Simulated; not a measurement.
# The vacancy V_Cd in CdS (F-43m) at charge −2

Aim: the structure, spin and electronic states of V_Cd in CdS (F-43m) with charge −2. The model is a cell of 24 host atoms with 1 Cd taken out.

Calculated with an electronic-structure code; plane-wave PAW DFT, r2SCAN; relaxation and single points of a defect supercell at fixed charge in a uniform background.

## Step 1: The structure

The cell holds 23 atoms: 11 Cd and 12 S. Cell: a = 8.314 Å, b = 8.314 Å, c = 12.471 Å, α = 60.0°, β = 60.0°, γ = 60.0°. It derives from CdS (space group F-43m). Nearest the centre at fractional (0.500, 0.500, 0.667): S6 at 2.55 Å, S10 at 2.55 Å, S16 at 2.55 Å, S4 at 2.55 Å, Cd5 at 4.16 Å, Cd13 at 4.16 Å, Cd7 at 4.16 Å, Cd17 at 4.16 Å. The cell carries charge −2.

Structure file:

```xyz
23
Lattice="0.0000 5.8787 5.8787 5.8787 0.0000 5.8787 8.8180 8.8180 0.0000" Properties=species:S:1:pos:R:3 pbc="T T T"
Cd    0.0000    0.0000    0.0000
S     4.4090    4.4090    4.4090
Cd    2.9393    2.9393    0.0000
S     7.3484    7.3484    4.4090
Cd    5.8787    5.8787    0.0000
S    10.2877   10.2877    4.4090
Cd    2.9393    0.0000    2.9393
S     7.3484    4.4090    7.3484
Cd    5.8787    2.9393    2.9393
S    10.2877    7.3484    7.3484
Cd    8.8180    5.8787    2.9393
S    13.2270   10.2877    7.3484
Cd    0.0000    2.9393    2.9393
S     4.4090    7.3484    7.3484
Cd    2.9393    5.8787    2.9393
S     7.3484   10.2877    7.3484
Cd    5.8787    8.8180    2.9393
S    10.2877   13.2270    7.3484
Cd    2.9393    2.9393    5.8787
S     7.3484    7.3484   10.2877
Cd    5.8787    5.8787    5.8787
S    10.2877   10.2877   10.2877
S    13.2270   13.2270   10.2877
```

Known beforehand: the electronic dielectric constant, 6.49, and the static one, 10.34, computed on the host (DFPT, PBEsol, on the r2SCAN cell), and a cell off the functional's own equilibrium shifts the ionic part.

The cell's shortest repeat is 8.3 Å.

## Step 2: Relaxing the atoms, r2SCAN

Each atom starts 0.05 Å or so off its site in a random direction: a symmetric start keeps its symmetry, and would miss off-centre moves and Jahn–Teller distortions. Forces are taken on a 2×2×2 shifted mesh. The cell holds 2 electrons more than the neutral one, with a uniform background that keeps it neutral on the whole.

qm2.relax/input.yaml

```yaml
crystal:
  lattice:
    - [0.0, 2.93934313, 2.93934313]
    - [2.93934313, 0.0, 2.93934313]
    - [2.93934313, 2.93934313, 0.0]
  atoms:
    - { symbol: Cd, position: [0.0, 0.0, 0.0] }
    - { symbol: S, position: [0.75, 0.75, 0.75] }
  supercell: [2, 2, 3]
  defects: [{ vacancy: 22 }]
total_charge: -2
basis:
  ecutwfc: 500
  xc_grid: 2
hamiltonian:
  xc: r2scan
  pseudopotentials: { kind: paw, paw: { folder: soft_1 } }
kpoints:
  mp_grid: { grid: [2, 2, 2], shift: [0.5, 0.5, 0.5] }
scf:
  occupations: { method: fixed }
  max_iter: 100
output:
  forces: true
  charged_corrections: { epsilon: 6.49, static_epsilon: 10.34 }
relax:
  f_tol: 0.02
  max_steps: 80
  random_displacement: { amplitude: 0.05, seed: 6611 }
checkpoint:
  write: "../qm2.relax.run"
  compress: false
  write_wavefunctions: true
  write_every: 100000
```

The run is started by

```console
$ dft run input.yaml --threads 4 --pin off --max-ram 7536MiB --backend cpu --events-out ev --progress --plain --runs-dir out
```

Numbers of over 12 decimals in the logs are rounded to 6 here.

Log:

```text
[... repeated set-up lines and file paths are left out, and long positions are rounded to six places ...]
Engine: dft, x86_64-unknown-linux-gnu
Pseudopotentials: kind: paw
Pseudopotential: Cd, paw, valence charge 20, recommended cutoff 500 eV (meta_gga), soft_1/Cd.paw
Pseudopotential: S, paw, valence charge 6, recommended cutoff 500 eV (meta_gga), soft_1/S.paw
Functional definition: r2SCAN
  parameter k0 = 0.174
  parameter k1 = 0.065
  parameter a1 = 4.9479
  exchange = r2scan_x(k0 = k0, k1 = k1, a1 = a1)
  correlation = r2scan_c
Crystal: 23 atoms, lattice volume = 609.484 Å³
Basis set: ecut = 500 eV, 15465 PW (Γ), exchange–correlation on 128×128×192 points (8 copies of the dense FFT grid, shifted against one another)
Bands: 177, of which v1, the nominal top of the filled ones, is band 147 counted from 1 (146 counted from 0)
Symmetry: 1 space group operations
k-points: 4 of 8 (time reversal used)
Non-local potential: Cd, projectors of the file, l = 0: 3, l = 1: 2, l = 2: 2, l = 3: 1
Non-local potential: S, projectors of the file, l = 0: 2, l = 1: 2, l = 2: 1
PAW form: soft (Blöchl's): semilocal exchange-correlation on the pseudo side does not see the compensation charge
PAW frozen core: Cd, regenerated for the run's functional (the file was generated under x = pbe(κ = 0.804, μ = 0.219515), c = pbe(β = 0.066725))
PAW frozen core: S, regenerated for the run's functional (the file was generated under x = pbe(κ = 0.804, μ = 0.219515), c = pbe(β = 0.066725))
PAW one-centre angular grid: Cd, 590 points (default); XC on 160 Gauss nodes
PAW one-centre angular grid: S, 302 points (default); XC on 160 Gauss nodes
Initial density: superposition of atomic densities (chi_scale 0.1, normalization cell, long waves kept (reshape's long-wave potential 0.19 eV rms))
Initial wavefunctions: pseudopotential atomic-orbital guess
Functional: x = r2scan, c = r2scan; τ floored in thin density (d = 2e-4 eV/Å³)
iter 1 solved again at ethr=2.36e-3 eV; its pass at ethr=3.10e-3 eV (dr2=6.94e0 eV) is discarded
SCF iter   1: F=—  HF=-101823.848299 eV  |F-HF|=—  |Δ(HF+E_count)|=         —  Δρ=2.85e-2  dr2=6.97e0  dr2_τ=3.87e-1  ethr=2.36e-3  ⟨swp⟩=1.0  Hψ=2841  notcnv=0  defer=97
preconditioner: auto → Resta (q_TF=auto, 2.416 Å⁻¹)  ε∞=4.4  [insulator: Δε(μ)=2.411 eV  Ē_g=11.682 eV  n_scr=148 (ndim 8)  ℏωp=21.6 eV  f_vac=0.096  ε∞_Penn≈4.4]
SCF iter   2: F=—  HF=-101823.173167 eV  |F-HF|=—  |Δ(HF+E_count)|=   6.75e-1  Δρ=1.58e-2  dr2=1.83e0  dr2_τ=4.29e-2  ethr=2.36e-3  ⟨swp⟩=2.2  Hψ=816  notcnv=0  defer=107
SCF iter   3: F=—  HF=-101823.142551 eV  |F-HF|=—  |Δ(HF+E_count)|=   3.06e-2  Δρ=3.90e-3  dr2=1.25e-1  dr2_τ=1.08e-2  ethr=6.24e-4  ⟨swp⟩=2.8  Hψ=1126  notcnv=0  defer=112
SCF iter   4: F=—  HF=-101823.155638 eV  |F-HF|=—  |Δ(HF+E_count)|=   1.31e-2  Δρ=1.32e-3  dr2=1.58e-2  dr2_τ=6.23e-4  ethr=4.24e-5  ⟨swp⟩=2.8  Hψ=1010  notcnv=0  defer=112
SCF iter   5: F=—  HF=-101823.156409 eV  |F-HF|=—  |Δ(HF+E_count)|=   7.71e-4  Δρ=4.81e-4  dr2=2.03e-3  dr2_τ=5.56e-5  ethr=5.37e-6  ⟨swp⟩=2.8  Hψ=1046  notcnv=0  defer=112
SCF iter   6: F=—  HF=-101823.156924 eV  |F-HF|=—  |Δ(HF+E_count)|=   5.15e-4  Δρ=1.13e-4  dr2=1.38e-4  dr2_τ=7.53e-6  ethr=6.89e-7  ⟨swp⟩=2.0  Hψ=1118  notcnv=0  defer=112
SCF iter   7: F=—  HF=-101823.156987 eV  |F-HF|=—  |Δ(HF+E_count)|=   6.25e-5  Δρ=3.24e-5  dr2=1.10e-5  dr2_τ=1.19e-6  ethr=4.70e-8  ⟨swp⟩=2.0  Hψ=997  notcnv=0  defer=112
SCF iter   8: F=-101823.156990 eV  HF=-101823.156989 eV  |F-HF|=2.64e-7  |Δ(HF+E_count)|=   2.91e-6  Δρ=1.14e-5  dr2=1.15e-6  dr2_τ=6.35e-8  ethr=3.40e-9  ⟨swp⟩=5.0  Hψ=2338  notcnv=0
SCF 1 converged in 8 iterations: F = -101823.156990 eV  dr2 = 1.15e-6
  greatest PAW one-centre occupation: 1.002 electrons in one spin orbital (limit 2), on the Cd atom at site 20 (counted from 0), in its partial waves of l = 0
relax step   1: F+E_penalty+E_count = -101823.15698968 eV  Δ(F+E_penalty+E_count) = +0.000e0 eV  max|allowed force component| = 1.155e0 eV/Å  Δτ_max = 0.0000 Å  (8 SCF iters, dr2 threshold 1.00e-5 eV, accepted)
[... the SCF cycles and remarks between the steps are left out from here to the last step ...]
relax step   2: F+E_penalty+E_count = -101823.92968414 eV  Δ(F+E_penalty+E_count) = -7.727e-1 eV  max|allowed force component| = 2.133e-1 eV/Å  Δτ_max = 0.1946 Å  (7 SCF iters, dr2 threshold 8.34e-5 eV, accepted)
relax step   3: F+E_penalty+E_count = -101823.95630051 eV  Δ(F+E_penalty+E_count) = -2.662e-2 eV  max|allowed force component| = 5.627e-2 eV/Å  Δτ_max = 0.0322 Å  (6 SCF iters, dr2 threshold 2.84e-6 eV, accepted)
SCF iter   1: F=—  HF=-101823.794277 eV  |F-HF|=—  |Δ(HF+E_count)|=         —  Δρ=1.47e-3  dr2=4.38e-3  dr2_τ=2.82e-1  ethr=1.37e-5  ⟨swp⟩=6.0  Hψ=1827  notcnv=0  defer=112
SCF iter   2: F=—  HF=-101823.959284 eV  |F-HF|=—  |Δ(HF+E_count)|=   1.65e-1  Δρ=6.34e-4  dr2=1.44e-3  dr2_τ=1.66e-4  ethr=1.49e-6  ⟨swp⟩=3.2  Hψ=1533  notcnv=0  defer=112
SCF iter   3: F=—  HF=-101823.959457 eV  |F-HF|=—  |Δ(HF+E_count)|=   1.74e-4  Δρ=4.08e-4  dr2=6.30e-4  dr2_τ=4.38e-5  ethr=4.88e-7  ⟨swp⟩=1.0  Hψ=612  notcnv=0  defer=112
SCF iter   4: F=—  HF=-101823.959676 eV  |F-HF|=—  |Δ(HF+E_count)|=   2.19e-4  Δρ=5.10e-5  dr2=1.44e-5  dr2_τ=6.99e-7  ethr=2.14e-7  ⟨swp⟩=2.0  Hψ=1188  notcnv=0  defer=100
SCF iter   5: F=—  HF=-101823.959672 eV  |F-HF|=—  |Δ(HF+E_count)|=   4.60e-6  Δρ=1.88e-5  dr2=2.48e-6  dr2_τ=2.25e-7  ethr=4.90e-9  ⟨swp⟩=2.0  Hψ=1156  notcnv=0  defer=96
SCF iter   6: F=—  HF=-101823.959672 eV  |F-HF|=—  |Δ(HF+E_count)|=   2.41e-8  Δρ=5.90e-6  dr2=2.53e-7  dr2_τ=1.66e-8  ethr=8.42e-10  ⟨swp⟩=2.0  Hψ=1156  notcnv=0  defer=96
SCF iter   7: F=-101823.959672 eV  HF=-101823.959672 eV  |F-HF|=1.11e-8  |Δ(HF+E_count)|=   1.09e-7  Δρ=2.43e-6  dr2=3.61e-8  dr2_τ=3.14e-9  ethr=3.40e-11  ⟨swp⟩=5.0  Hψ=2371  notcnv=0
SCF 4 converged in 7 iterations: F = -101823.959672 eV  dr2 = 3.61e-8
relax step   4: F+E_penalty+E_count = -101823.95967190 eV  Δ(F+E_penalty+E_count) = -3.371e-3 eV  max|allowed force component| = 1.450e-2 eV/Å  Δτ_max = 0.0242 Å  (7 SCF iters, accepted)
NSCF: frozen V_eff on 4 k-points
the band table was solved once a step of the walk had ended and its energy, with any forces and stress, was formed, with the checks that follow a solve (3320 applications of the Hamiltonian). They found nothing against the state; [...]
iter 1 solved again at ethr=1.22e-11 eV; its pass at ethr=3.10e-3 eV (dr2=3.60e-8 eV) is discarded
SCF iter   1: F=—  HF=-101823.959672 eV  |F-HF|=—  |Δ(HF+E_count)|=         —  Δρ=2.43e-6  dr2=3.61e-8  dr2_τ=3.14e-9  ethr=1.22e-11  ⟨swp⟩=1.0  Hψ=1972  notcnv=0
SCF iter   2: F=-101823.959672 eV  HF=-101823.959672 eV  |F-HF|=3.87e-9  |Δ(HF+E_count)|=   2.04e-9  Δρ=9.86e-7  dr2=8.80e-9  dr2_τ=2.53e-10  ethr=1.22e-11  ⟨swp⟩=3.0  Hψ=1874  notcnv=0
SCF 5 converged in 2 iterations: F = -101823.959672 eV  dr2 = 8.80e-9
NSCF: frozen V_eff on 4 k-points
the band table was solved once a step of the walk had ended and its energy, with any forces and stress, was formed, with the checks that follow a solve (2425 applications of the Hamiltonian). They found nothing against the state; [...]
SCF converged after 2 iterations
Free energy (F): -101823.959672 eV
Harris-Foulkes:  -101823.959672 eV  (|F-HF|=3.87e-9)
Internal energy: -101823.959672 eV  (E = F + TS)
E sigma→0 (E₀):  -101823.959672 eV
Fermi energy:    5.820304 eV
--- Per-component energies (eV) ---
  E_band       = -6140.997288
  E_kinetic    = 6122.602127
  E_local      = -47109.008277  (includes V_loc(G=0)·N_el)
  E_nonlocal   = 1751.413697
  E_hartree    = 21422.311901
  E_xc         = -2653.894331
  E_vxc        = -3469.156890  (∫ρ·V_xc dr)
  E_paw        = -52746.951573  (= ΣΔE_a)
  E_vpaw       = -6497.419220  (= ΣTr[D̂ρ^β])
  E_aug_tail   = 0.000153  (compensation charges beyond the density's cutoff)
  E_vtau       = 215.950048  (kinetic-family band-sum trace: ∫τ·v_τ [+ j·A + Jᵃ·Aᵃ] dr)
  E_ewald      = -28602.903756
  E_core_change = -7.529613  (= ΣΔE_core)
  E_smearing   = -0.000000  (= −TS)
  E_closure    = 0.000000  (closes the sum)
  E_deformation_potential = -23.646071  (in the stress; not in F)
  Σ components = -101823.959672   (vs F -101823.959672, Δ=0.00e0)
--- Forces (eV/Å), atoms counted from 1 ---
  atom   1  Cd    -0.00453598     0.00582646    -0.00492754
  atom   2  S      0.00502750     0.00683574     0.00153968
  atom   3  Cd    -0.00468372    -0.00647435    -0.00293746
  atom   4  S     -0.00034360     0.00378141     0.00244386
  atom   5  Cd    -0.00403944     0.00138701    -0.00264102
  atom   6  S      0.00275061     0.00106090     0.00157927
  atom   7  Cd    -0.00213829    -0.00116004     0.00229323
  atom   8  S      0.00292416     0.00147245     0.00187262
  atom   9  Cd    -0.00331546    -0.00592778    -0.00191419
  atom  10  S      0.00135925    -0.00107698     0.00682510
  atom  11  Cd     0.00126706     0.00206119    -0.01449679
  atom  12  S     -0.00163884    -0.00494099     0.00757115
  atom  13  Cd     0.00172116     0.00427478    -0.00687321
  atom  14  S      0.00227470     0.00512806     0.00141854
  atom  15  Cd    -0.00017495    -0.00309837    -0.00381078
  atom  16  S      0.00561633     0.00418353     0.00725768
  atom  17  Cd    -0.00036571     0.00439376    -0.01106550
  atom  18  S     -0.00229675    -0.00558864     0.00355825
  atom  19  Cd     0.00279557    -0.00305765     0.00075188
  atom  20  S      0.00225541     0.00136464    -0.00048067
  atom  21  Cd    -0.00806690    -0.00846091     0.00212221
  atom  22  S      0.00062271    -0.00022744     0.00726445
  atom  23  S      0.00280486    -0.00149453     0.00315041
  max |Σ_I F_I| component: 5.01e-4 eV/Å
--- Charged-cell corrections in eV (Makov–Payne, q = -2.000 e, ε = 10.340) ---
  F (periodic)     = -101823.959672  (uncorrected; the corrections below are reported, never added to it)
  E_corr1          = +0.915605  (monopole, q²α_M/2εL)
  F Makov-Payne    = -101823.044067  (F + E_corr1; no measured alignment; for a localised charge, not one spread in a band: unchecked)
  no potential alignment in this run, which stands beside a crystal: run the host's input off dft write-host-input, and read the two finished runs by dft place-levels (neither reads a slab, a wire or a sheet, whose cell leaves a vacuum)
--- Band table (eV) ---
  k-point 0: bands = ["-98.7084", "-98.6945", "-98.5542", "-98.5532", [... 169 left out ...] "13.0875", "13.2069", "13.3071", "13.3294"]
  k-point 1: bands = ["-98.7084", "-98.6945", "-98.5543", "-98.5532", [... 169 left out ...] "13.1150", "13.1598", "13.2726", "13.3184"]
  [... further k-points left out ...]
--- Relaxed structure (4 steps of the walk, 4 accepted, 0 SCFs on fresh bases) ---
  F+E_penalty+E_count = -101823.95967190 eV   max|allowed force component| = 1.450e-2 eV/Å
  atoms:
    - { symbol: Cd, position: [0.000997, 0.001839, -0.002939] }
    - { symbol: S, position: [0.376923, 0.376861, 0.248377] }
    - { symbol: Cd, position: [-0.000870, -0.000885, 0.336818] }
    - { symbol: S, position: [0.380021, 0.381152, 0.589853] }
    - { symbol: Cd, position: [0.012315, 0.012950, 0.656001] }
    - { symbol: S, position: [0.378459, 0.378847, 0.908614] }
    - { symbol: Cd, position: [0.012002, 0.496530, -0.003582] }
    - { symbol: S, position: [0.376969, 0.874026, 0.249648] }
    - { symbol: Cd, position: [-0.002926, 0.492356, 0.344892] }
    - { symbol: S, position: [0.379921, 0.857820, 0.588272] }
    - { symbol: Cd, position: [0.012867, 0.491131, 0.655723] }
    - { symbol: S, position: [0.377090, 0.875266, 0.914764] }
    - { symbol: Cd, position: [0.496515, 0.012484, -0.004198] }
    - { symbol: S, position: [0.873591, 0.377047, 0.249940] }
    - { symbol: Cd, position: [0.492516, -0.003202, 0.344880] }
    - { symbol: S, position: [0.857208, 0.380485, 0.588189] }
    - { symbol: Cd, position: [0.489780, 0.013985, 0.655914] }
    - { symbol: S, position: [0.875275, 0.377647, 0.914642] }
    - { symbol: Cd, position: [0.496765, 0.496563, -0.004656] }
    - { symbol: S, position: [0.875282, 0.875249, 0.249306] }
    - { symbol: Cd, position: [0.492545, 0.493017, 0.346788] }
    - { symbol: S, position: [0.873223, 0.874259, 0.585887] }
    - { symbol: S, position: [0.875213, 0.875311, 0.914789] }
```

The job ended after 70 s (4 threads of AMD EPYC 9B14 (Zen 4), shared host; peak memory 3.2 GiB; 4.4 min of CPU time).

Relaxation path:

| step | energy less that of the first step (eV) | largest force component (eV/Å) |
| --- | --- | --- |
| 1 | 0.0000 | 1.1552 |
| 2 | -0.7727 | 0.2133 |
| 3 | -0.7993 | 0.0563 |
| 4 | -0.8027 | 0.0145 |

The atoms that moved most (Å, from the sites as typed, ahead of the random displacement, the mean shift of all atoms taken out):

| atom | dx | dy | dz | length |
| --- | --- | --- | --- | --- |
| Cd17 | -0.013 | -0.153 | 0.019 | 0.155 |
| Cd11 | -0.149 | -0.019 | 0.020 | 0.152 |
| Cd5 | -0.019 | -0.020 | 0.145 | 0.148 |
| S4 | 0.093 | 0.089 | 0.063 | 0.143 |
| Cd21 | 0.077 | 0.076 | -0.088 | 0.140 |
| Cd9 | 0.056 | 0.086 | -0.065 | 0.122 |
| S16 | 0.074 | -0.060 | -0.076 | 0.122 |
| Cd15 | 0.082 | 0.059 | -0.066 | 0.121 |

The relaxed structure:

```xyz
23
Lattice="0.0000 5.8787 5.8787 5.8787 0.0000 5.8787 8.8180 8.8180 0.0000" Properties=species:S:1:pos:R:3 pbc="T T T"
Cd   -0.0151   -0.0201    0.0167
S     4.4056    4.4060    4.4313
Cd    2.9649    2.9650   -0.0103
S     7.4420    7.4354    4.4747
Cd    5.8608    5.8570    0.1485
S    10.2393   10.2370    4.4520
Cd    2.8874    0.0390    2.9895
S     7.3395    4.4175    7.3542
Cd    5.9357    3.0241    2.8772
S    10.2303    7.4208    7.2763
Cd    8.6694    5.8578    2.9628
S    13.2118   10.2832    7.3622
Cd    0.0364    2.8818    2.9922
S     4.4205    7.3395    7.3521
Cd    3.0223    5.9365    2.8765
S     7.4234   10.2259    7.2760
Cd    5.8661    8.6631    2.9615
S    10.2854   13.2108    7.3655
Cd    2.8781    2.8793    5.8395
S     7.3437    7.3439   10.2908
Cd    5.9563    5.9535    5.7938
S    10.3059   10.2998   10.2729
S    13.2123   13.2117   10.2908
```

The largest force component ends at 0.0145 eV/Å, within the tolerance of 0.02 eV/Å. The energy fell by 0.80 eV, counted from the randomly displaced start.

The atoms nearest to the centre after the run:

| atom | distance (Å) |
| --- | --- |
| S4 | 2.403 |
| S16 | 2.425 |
| S10 | 2.429 |
| S6 | 2.464 |
| Cd21 | 4.050 |
| Cd19 | 4.071 |
| Cd15 | 4.072 |
| Cd9 | 4.074 |
| Cd13 | 4.079 |
| Cd7 | 4.085 |

(Part 1 of 2 ends here.)

[Logs are printed without paths, hosts, clocks, repeated set-up lines and the standing remarks that a program may print on its own settings, such as how far it seeks lower states.]

[Hosts, paths, dates, database ids (printed as entryN), source tags and the programs' standing remarks are cut or masked in the printed files.]

[A defect's name tells the site on which it was built; relaxed atoms can leave that site.]

[For some hosts the program warned that the k-mesh of the response run may be too coarse for force constants and the static dielectric constant; such warnings are not shown here.]
